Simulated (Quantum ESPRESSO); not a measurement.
# Strain and the band edges of LiC, part 2 of 3

Aim: how do the band edges of LiC move and split under small strains?

Quantum ESPRESSO 7.5; DFT PBEsol, scalar-relativistic, plane waves, PseudoDojo stringent norm-conserving pseudopotentials.

So far. Step 2 (Ground state): At this level the gap is 3.43 eV on the k-mesh of the self-consistent run, which can miss the band edges. Step 3 (Effective masses): The refined gap is 3.431 eV, within a few meV of the value on the ground-state mesh.

## 8. Ground state of the strained cell: along x, +1 %

A stretch along x gives the potentials and stresses for that axis.

The cell differs from the one that the last finished run ended in (a 4.028 → 4.077 Å, b 4.028 → 4.077 Å, c 4.028 → 4.077 Å, α 126.7 → 126.2°, γ 96.2 → 96.4°).

The input, relax.in:

```
 &control
    calculation='relax',
    prefix='x',
    outdir='./tmp',
    pseudo_dir='./pseudo',
    tprnfor=.true.,
    tstress=.true.,
    forc_conv_thr=1.5d-04,
    etot_conv_thr=1.0d-06,
    nstep=40,
 /
 &system
    ibrav=0,
    nat=4,
    ntyp=2,
    ecutwfc=96.0,
    occupations='fixed',
    nbnd=9,
 /
 &electrons
    conv_thr=1.0d-10,
    mixing_beta=0.7,
    electron_maxstep=100,
 /
 &ions
 /
ATOMIC_SPECIES
 Li      6.9400  Li.upf
 C      12.0110  C.upf
CELL_PARAMETERS angstrom
    -1.844260000    2.415600000    2.717200000
     1.844260000   -2.415600000    2.717200000
     1.844260000    2.415600000   -2.717200000
ATOMIC_POSITIONS crystal
 Li     0.736000000   0.236000000   0.500000000
 Li     0.264000000   0.764000000   0.500000000
 C      0.126900000   0.000000000   0.126900000
 C      0.873100000   0.000000000   0.873100000
K_POINTS automatic
 6 6 6 0 0 0
```

Started as:

```bash
> OMP_NUM_THREADS=1 mpirun -n 4 pw.x -nk 4 -in relax.in > relax.out
```

Log:

```text
[banner, memory and clock lines left out]
Program PWSCF v.7.5

     Message from routine setup:
     using ibrav=0 with symmetry is DISCOURAGED, use correct ibrav instead

     G-vector sticks info

     bravais-lattice index     =            0
     lattice parameter (alat)  =       7.7039  a.u.
     unit-cell volume          =     326.7574 (a.u.)^3
     number of atoms/cell      =            4
     number of atomic types    =            2
     number of electrons       =        14.00
[...]
bfgs converged in  11 scf cycles and   9 bfgs steps
     (criteria: energy <  1.0E-06 Ry, force <  1.5E-04 Ry/Bohr)

     End of BFGS Geometry Optimization

     Final energy             =     -53.0155490986 Ry

     File ./tmp/x.bfgs deleted, as requested
Begin final coordinates

ATOMIC_POSITIONS (crystal)
[...]
C                0.1304611548        0.0000000000        0.1304611548
C                0.8695388452        0.0000000000        0.8695388452
End final coordinates

     XML data file, charge density, pseudopotentials, collected wavefunctions
[key lines of the parts left out:]
!    total energy              =     -53.01554910 Ry
convergence has been achieved in   6 iterations
```

Elapsed: 82 s, on 4 MPI ranks of Arm Neoverse V2, shared host; peak memory 0.14 GiB.

Step by step:

```
step  energy less that of the first step (eV)  largest force (eV/Å)
   1                                   0.0000                2.9496
   2                                   0.2022                5.2917
   3                                  -0.0480                0.3538
   4                                  -0.0489                0.0547
   5                                  -0.0491                0.0471
   6                                  -0.0492                0.0519
   7                                  -0.0494                0.0585
   8                                  -0.0495                0.0431
   9                                  -0.0496                0.0140
  10                                  -0.0496                0.0050
  11                                  -0.0496                0.0000
```

The atoms that moved most (Å):

| atom | dx | dy | dz | length |
| --- | --- | --- | --- | --- |
| C4 | 0.000 | -0.017 | 0.000 | 0.017 |
| C3 | 0.000 | 0.017 | 0.000 | 0.017 |
| Li2 | 0.000 | 0.000 | -0.013 | 0.013 |
| Li1 | 0.000 | 0.000 | 0.013 | 0.013 |

The relaxation ends 12 meV an atom lower, with a largest force of 3.6e-5 eV/Å.

## 9. Strained cell: along x, +1 %

The input, bands.in:

```
 &control
  verbosity = 'high'
    calculation='bands',
    prefix='x',
    outdir='./tmp',
    pseudo_dir='./pseudo',
 /
 &system
  nbnd = 14
    ibrav=0,
    nat=4,
    ntyp=2,
    ecutwfc=96.0,
    occupations='fixed',
 /
 &electrons
  diago_full_acc = .true.
  diago_thr_init = 1.0d-9
    conv_thr=1.0d-10,
    mixing_beta=0.7,
    electron_maxstep=100,
 /
 ATOMIC_SPECIES
 Li      6.9400  Li.upf
 C      12.0110  C.upf
CELL_PARAMETERS angstrom
    -1.844260000    2.415600000    2.717200000
     1.844260000   -2.415600000    2.717200000
     1.844260000    2.415600000   -2.717200000
ATOMIC_POSITIONS crystal
 Li     0.738351554   0.238351554   0.500000000
 Li     0.261648446   0.761648446   0.500000000
 C      0.130461155   0.000000000   0.130461155
 C      0.869538845   0.000000000   0.869538845
K_POINTS crystal
 6
   0.000000000  0.000000000  0.000000000 1
   0.500000000  0.500000000  0.000000000 1
   0.000000000  0.000000000  0.500000000 1
   0.500000000  0.000000000  0.500000000 1
   0.000000000  0.500000000  0.000000000 1
   0.250000000  0.250000000  0.250000000 1
```

Started as:

```bash
> OMP_NUM_THREADS=1 mpirun -n 4 pw.x -nk 4 -in bands.in > bands.out
```

Log:

```text
[banner, memory and clock lines left out]
Program PWSCF v.7.5

     Atomic positions and unit cell read from directory:
     ./tmp/x.save/

     Message from routine setup:
     using ibrav=0 with symmetry is DISCOURAGED, use correct ibrav instead

     G-vector sticks info

     bravais-lattice index     =            0
     lattice parameter (alat)  =       7.7039  a.u.
     unit-cell volume          =     326.7574 (a.u.)^3
     number of atoms/cell      =            4
     number of atomic types    =            2
     number of electrons       =        14.00
[...]
k = 0.5526 0.4219 0.0000 (  5166 PWs)   bands (ev):

   -41.8601 -41.8333 -11.0306  -2.5848  -1.1578  -0.6515   0.6132   4.1720
     6.1711  10.8580  11.0537  11.9811  12.6161  13.4127

          k = 0.5526 0.8438 0.3751 (  5174 PWs)   bands (ev):

   -41.8524 -41.8411 -11.0344  -1.9392  -1.9293  -0.0842  -0.0615   4.2968
     8.0103   8.7924   9.3587  12.7839  13.6326  13.6683

     [... levels at further points cut ...]
          k = 0.5526 0.4219 0.3751 (  5232 PWs)   bands (ev):

   -41.8524 -41.8411 -11.0238  -2.4774  -1.3396  -0.9795   0.8119   4.8137
     6.5446  10.1499  11.3687  11.7684  11.9234  12.9655

     XML data file, pseudopotentials, collected wavefunctions
```

Wall time 2 s (4 MPI ranks); peak memory 0.14 GiB; 7.8 s of CPU time.

From the highest filled level of the list; bands 1 to 7 are filled. Levels at the listed points:

```
  k1    k2    k3  band 5 (eV)  band 6 (eV)  band 7 (eV)  band 8 (eV)  band 9 (eV)  band 10 (eV)
   0     0     0       -1.864      -0.4358      -0.3504        3.269        6.339         7.311
 0.5   0.5     0        -1.97       -1.463      -0.1986         3.36        5.359         10.05
   0     0   0.5        -1.97       -1.463      -0.1986         3.36        5.359         10.05
 0.5     0   0.5       -2.741       -0.896      -0.8733        3.485        7.199         7.981
   0   0.5     0       -2.741       -0.896      -0.8733        3.485        7.199         7.981
0.25  0.25  0.25       -2.151       -1.791            0        4.002        5.733         9.338
```

## 10. Ground state of the strained cell: along x, -1 %

The same strain reversed: the difference of the two runs gives the linear term.

The cell differs from the one that the last finished run ended in (a 4.077 → 4.060 Å, b 4.077 → 4.060 Å, c 4.077 → 4.060 Å, α 126.2 → 127.1°, β 107.3 → 107.0°, γ 96.4 → 96.0°).

Edit relax.in of step 8 so:

```diff
@@ -30,5 +30,5 @@
 CELL_PARAMETERS angstrom
-    -1.844260000    2.415600000    2.717200000
-     1.844260000   -2.415600000    2.717200000
-     1.844260000    2.415600000   -2.717200000
+    -1.807740000    2.415600000    2.717200000
+     1.807740000   -2.415600000    2.717200000
+     1.807740000    2.415600000   -2.717200000
 ATOMIC_POSITIONS crystal
```

Started as:

```bash
> OMP_NUM_THREADS=1 mpirun -n 4 pw.x -nk 4 -in relax.in > relax.out
```

Log:

```text
[banner, memory and clock lines left out]
Program PWSCF v.7.5

     Message from routine setup:
     using ibrav=0 with symmetry is DISCOURAGED, use correct ibrav instead

     G-vector sticks info

     bravais-lattice index     =            0
     lattice parameter (alat)  =       7.6729  a.u.
     unit-cell volume          =     320.2869 (a.u.)^3
     number of atoms/cell      =            4
     number of atomic types    =            2
     number of electrons       =        14.00
[...]
bfgs converged in  10 scf cycles and   8 bfgs steps
     (criteria: energy <  1.0E-06 Ry, force <  1.5E-04 Ry/Bohr)

     End of BFGS Geometry Optimization

     Final energy             =     -53.0163793288 Ry

     File ./tmp/x.bfgs deleted, as requested
Begin final coordinates

ATOMIC_POSITIONS (crystal)
[...]
C                0.1304215601       -0.0000000000        0.1304215601
C                0.8695784399       -0.0000000000        0.8695784399
End final coordinates

     XML data file, charge density, pseudopotentials, collected wavefunctions
[key lines of the parts left out:]
!    total energy              =     -53.01637933 Ry
convergence has been achieved in   6 iterations
```

Wall time 62 s (4 MPI ranks); peak memory 0.14 GiB; 4.1 min of CPU time.

Step by step:

| step | energy less that of the first step (eV) | largest force (eV/Å) |
| --- | --- | --- |
| 1 | 0.0000 | 2.9230 |
| 2 | 0.1988 | 5.2531 |
| 3 | -0.0472 | 0.3476 |
| 4 | -0.0480 | 0.0424 |
| 5 | -0.0481 | 0.0367 |
| 6 | -0.0482 | 0.0369 |
| 7 | -0.0483 | 0.0436 |
| 8 | -0.0484 | 0.0346 |
| 9 | -0.0484 | 0.0119 |
| 10 | -0.0484 | 0.0037 |

The atoms that moved most (Å):

```csv
atom,dx,dy,dz,length
C4,0.000,-0.017,0.000,0.017
C3,0.000,0.017,0.000,0.017
Li2,0.000,0.000,-0.010,0.010
Li1,0.000,0.000,0.010,0.010
```

Final coordinates:

```xyz
4
Lattice="-1.8077 2.4156 2.7172 1.8077 -2.4156 2.7172 1.8077 2.4156 -2.7172" Properties=species:S:1:pos:R:3 pbc="T T T"
Li    0.0000    2.4156    1.2923
Li    1.8077    0.0000    1.4249
C     0.0000    0.6301    0.0000
C     0.0000    4.2011    0.0000
```

The relaxation ends 12 meV an atom lower, with a largest force of 0.0037 eV/Å.

## 11. Strained cell: along x, -1 %

Edit bands.in of step 9 so:

```diff
@@ -26,10 +26,10 @@
 CELL_PARAMETERS angstrom
-    -1.844260000    2.415600000    2.717200000
-     1.844260000   -2.415600000    2.717200000
-     1.844260000    2.415600000   -2.717200000
+    -1.807740000    2.415600000    2.717200000
+     1.807740000   -2.415600000    2.717200000
+     1.807740000    2.415600000   -2.717200000
 ATOMIC_POSITIONS crystal
- Li     0.738351554   0.238351554   0.500000000
- Li     0.261648446   0.761648446   0.500000000
- C      0.130461155   0.000000000   0.130461155
- C      0.869538845   0.000000000   0.869538845
+ Li     0.737799259   0.237799259   0.500000000
+ Li     0.262200741   0.762200741   0.500000000
+ C      0.130421560   0.000000000   0.130421560
+ C      0.869578440   0.000000000   0.869578440
 K_POINTS crystal
```

Started as:

```bash
> OMP_NUM_THREADS=1 mpirun -n 4 pw.x -nk 4 -in bands.in > bands.out
```

Log:

```text
[banner, memory and clock lines left out]
Program PWSCF v.7.5

     Atomic positions and unit cell read from directory:
     ./tmp/x.save/

     Message from routine setup:
     using ibrav=0 with symmetry is DISCOURAGED, use correct ibrav instead

     G-vector sticks info

     bravais-lattice index     =            0
     lattice parameter (alat)  =       7.6729  a.u.
     unit-cell volume          =     320.2869 (a.u.)^3
     number of atoms/cell      =            4
     number of atomic types    =            2
     number of electrons       =        14.00
[...]
k = 0.5615 0.4202 0.0000 (  5080 PWs)   bands (ev):

   -41.6941 -41.6669 -10.9327  -2.4540  -1.1070  -0.5760   0.7309   4.2509
     6.2986  10.9784  11.3006  12.1395  13.0401  13.5897

          k = 0.5615 0.8404 0.3736 (  5088 PWs)   bands (ev):

   -41.6865 -41.6747 -10.9359  -1.8813  -1.8051  -0.0156   0.0774   4.3683
     8.1140   8.9533   9.4851  13.0417  13.8052  14.1636

     [... levels at further points cut ...]
          k = 0.5615 0.4202 0.3736 (  5108 PWs)   bands (ev):

   -41.6865 -41.6746 -10.9259  -2.3419  -1.2905  -0.9057   0.9348   4.8896
     6.6706  10.2712  11.5482  11.9033  12.1179  13.4849

     XML data file, pseudopotentials, collected wavefunctions
```

Run time: 1.8 s. Hardware: 4 MPI ranks; peak memory 0.14 GiB.

From the highest filled level of the list; bands 1 to 7 are filled. Levels at the listed points:

```
  k1    k2    k3  band 5 (eV)  band 6 (eV)  band 7 (eV)  band 8 (eV)  band 9 (eV)  band 10 (eV)
   0     0     0       -1.901      -0.4654      -0.3021        3.167         6.43         7.563
 0.5   0.5     0       -2.042       -1.511      -0.2039        3.316        5.364         10.04
   0     0   0.5       -2.042       -1.511      -0.2039        3.316        5.364         10.04
 0.5     0   0.5        -2.74      -0.9503      -0.8573        3.433        7.179         8.019
   0   0.5     0        -2.74      -0.9503      -0.8573        3.433        7.179         8.019
0.25  0.25  0.25       -2.225       -1.841            0        3.955        5.736         9.336
```

## 12. Ground state of the strained cell: along y, +1 %

A stretch along y gives the potentials and stresses for that axis.

The cell differs from the one that the last finished run ended in (a 4.060 → 4.083 Å, b 4.060 → 4.083 Å, c 4.060 → 4.083 Å, α 127.1 → 126.9°, β 107.0 → 106.6°, γ 96.0 → 96.6°).

Edit relax.in of step 10 so:

```diff
@@ -30,5 +30,5 @@
 CELL_PARAMETERS angstrom
-    -1.807740000    2.415600000    2.717200000
-     1.807740000   -2.415600000    2.717200000
-     1.807740000    2.415600000   -2.717200000
+    -1.826000000    2.439756000    2.717200000
+     1.826000000   -2.439756000    2.717200000
+     1.826000000    2.439756000   -2.717200000
 ATOMIC_POSITIONS crystal
```

Started as:

```bash
> OMP_NUM_THREADS=1 mpirun -n 4 pw.x -nk 4 -in relax.in > relax.out
```

Log:

```text
[banner, memory and clock lines left out]
Program PWSCF v.7.5

     Message from routine setup:
     using ibrav=0 with symmetry is DISCOURAGED, use correct ibrav instead

     G-vector sticks info

     bravais-lattice index     =            0
     lattice parameter (alat)  =       7.7155  a.u.
     unit-cell volume          =     326.7574 (a.u.)^3
     number of atoms/cell      =            4
     number of atomic types    =            2
     number of electrons       =        14.00
[...]
bfgs converged in  10 scf cycles and   8 bfgs steps
     (criteria: energy <  1.0E-06 Ry, force <  1.5E-04 Ry/Bohr)

     End of BFGS Geometry Optimization

     Final energy             =     -53.0155948145 Ry

     File ./tmp/x.bfgs deleted, as requested
Begin final coordinates

ATOMIC_POSITIONS (crystal)
[...]
C                0.1292587102        0.0000000000        0.1292587102
C                0.8707412898        0.0000000000        0.8707412898
End final coordinates

     XML data file, charge density, pseudopotentials, collected wavefunctions
[key lines of the parts left out:]
!    total energy              =     -53.01559481 Ry
convergence has been achieved in   6 iterations
```

Wall time 75 s (4 MPI ranks); peak memory 0.14 GiB.

The relaxation ends 5.4 meV an atom lower, with a largest force of 0.0015 eV/Å.

## 13. Strained cell: along y, +1 %

Edit bands.in of step 11 so:

```diff
@@ -26,10 +26,10 @@
 CELL_PARAMETERS angstrom
-    -1.807740000    2.415600000    2.717200000
-     1.807740000   -2.415600000    2.717200000
-     1.807740000    2.415600000   -2.717200000
+    -1.826000000    2.439756000    2.717200000
+     1.826000000   -2.439756000    2.717200000
+     1.826000000    2.439756000   -2.717200000
 ATOMIC_POSITIONS crystal
- Li     0.737799259   0.237799259   0.500000000
- Li     0.262200741   0.762200741   0.500000000
- C      0.130421560   0.000000000   0.130421560
- C      0.869578440   0.000000000   0.869578440
+ Li     0.737708622   0.237708622   0.500000000
+ Li     0.262291378   0.762291378   0.500000000
+ C      0.129258710   0.000000000   0.129258710
+ C      0.870741290   0.000000000   0.870741290
 K_POINTS crystal
```

Started as:

```bash
> OMP_NUM_THREADS=1 mpirun -n 4 pw.x -nk 4 -in bands.in > bands.out
```

Log:

```text
[banner, memory and clock lines left out]
Program PWSCF v.7.5

     Atomic positions and unit cell read from directory:
     ./tmp/x.save/

     Message from routine setup:
     using ibrav=0 with symmetry is DISCOURAGED, use correct ibrav instead

     G-vector sticks info

     bravais-lattice index     =            0
     lattice parameter (alat)  =       7.7155  a.u.
     unit-cell volume          =     326.7574 (a.u.)^3
     number of atoms/cell      =            4
     number of atomic types    =            2
     number of electrons       =        14.00
[...]
k = 0.5590 0.4184 0.0000 (  5174 PWs)   bands (ev):

   -41.8691 -41.8421 -11.0257  -2.5488  -1.1768  -0.6468   0.6022   4.1782
     6.1838  10.7418  10.9691  11.9772  12.6720  13.4034

          k = 0.5590 0.8367 0.3757 (  5184 PWs)   bands (ev):

   -41.8615 -41.8497 -11.0281  -1.9400  -1.9291  -0.1033  -0.0168   4.2662
     8.0013   8.7715   9.3966  12.6266  13.5990  13.7989

     [... levels at further points cut ...]
          k = 0.5590 0.4184 0.3757 (  5196 PWs)   bands (ev):

   -41.8615 -41.8497 -11.0190  -2.4343  -1.3652  -0.9739   0.8003   4.8076
     6.5515  10.1704  11.2145  11.6540  11.9358  13.1458

     XML data file, pseudopotentials, collected wavefunctions
```

The job ended after 2 s (4 MPI ranks; peak memory 0.14 GiB).

From the highest filled level of the list; bands 1 to 7 are filled. Levels at the listed points:

```csv
k1,k2,k3,band 5 (eV),band 6 (eV),band 7 (eV),band 8 (eV),band 9 (eV),band 10 (eV)
0,0,0,-1.849,-0.4308,-0.3042,3.241,6.392,7.488
0.5,0.5,0,-1.977,-1.447,-0.1981,3.378,5.383,9.941
0,0,0.5,-1.977,-1.447,-0.1981,3.378,5.383,9.941
0.5,0,0.5,-2.729,-0.9036,-0.8171,3.466,7.201,7.971
0,0.5,0,-2.729,-0.9036,-0.8171,3.466,7.201,7.971
0.25,0.25,0.25,-2.166,-1.774,0,4.007,5.751,9.37
```

## 14. Ground state of the strained cell: along y, -1 %

The opposite sign, so that central differences cancel the even orders.

The cell differs from the one that the last finished run ended in (a 4.083 → 4.054 Å, b 4.083 → 4.054 Å, c 4.083 → 4.054 Å, α 126.9 → 126.5°, β 106.6 → 107.7°, γ 96.6 → 95.8°).

Edit relax.in of step 12 so:

```diff
@@ -30,5 +30,5 @@
 CELL_PARAMETERS angstrom
-    -1.826000000    2.439756000    2.717200000
-     1.826000000   -2.439756000    2.717200000
-     1.826000000    2.439756000   -2.717200000
+    -1.826000000    2.391444000    2.717200000
+     1.826000000   -2.391444000    2.717200000
+     1.826000000    2.391444000   -2.717200000
 ATOMIC_POSITIONS crystal
```

Started as:

```bash
> OMP_NUM_THREADS=1 mpirun -n 4 pw.x -nk 4 -in relax.in > relax.out
```

Log:

```text
[banner, memory and clock lines left out]
Program PWSCF v.7.5

     Message from routine setup:
     using ibrav=0 with symmetry is DISCOURAGED, use correct ibrav instead

     G-vector sticks info

     bravais-lattice index     =            0
     lattice parameter (alat)  =       7.6613  a.u.
     unit-cell volume          =     320.2869 (a.u.)^3
     number of atoms/cell      =            4
     number of atomic types    =            2
     number of electrons       =        14.00
[...]
bfgs converged in  10 scf cycles and   8 bfgs steps
     (criteria: energy <  1.0E-06 Ry, force <  1.5E-04 Ry/Bohr)

     End of BFGS Geometry Optimization

     Final energy             =     -53.0161462008 Ry

     File ./tmp/x.bfgs deleted, as requested
Begin final coordinates

ATOMIC_POSITIONS (crystal)
[...]
C                0.1316510817        0.0000000000        0.1316510817
C                0.8683489183        0.0000000000        0.8683489183
End final coordinates

     XML data file, charge density, pseudopotentials, collected wavefunctions
[key lines of the parts left out:]
!    total energy              =     -53.01614620 Ry
convergence has been achieved in   6 iterations
```

It took 64 s on 4 MPI ranks; peak memory 0.14 GiB.

The relaxation ends 22 meV an atom lower, with a largest force of 2.2e-4 eV/Å.

(Part 2 of 3 ends here.)

[Launcher and loader lines and one remark on files are left out of these logs.]

[Logs are printed without paths, hosts, clocks, repeated set-up lines and the standing remarks that a program may print on its own settings, such as how far it seeks lower states.]

[Hosts, paths, dates, database ids (printed as entryN), source tags and the programs' standing remarks are cut or masked in the printed files.]
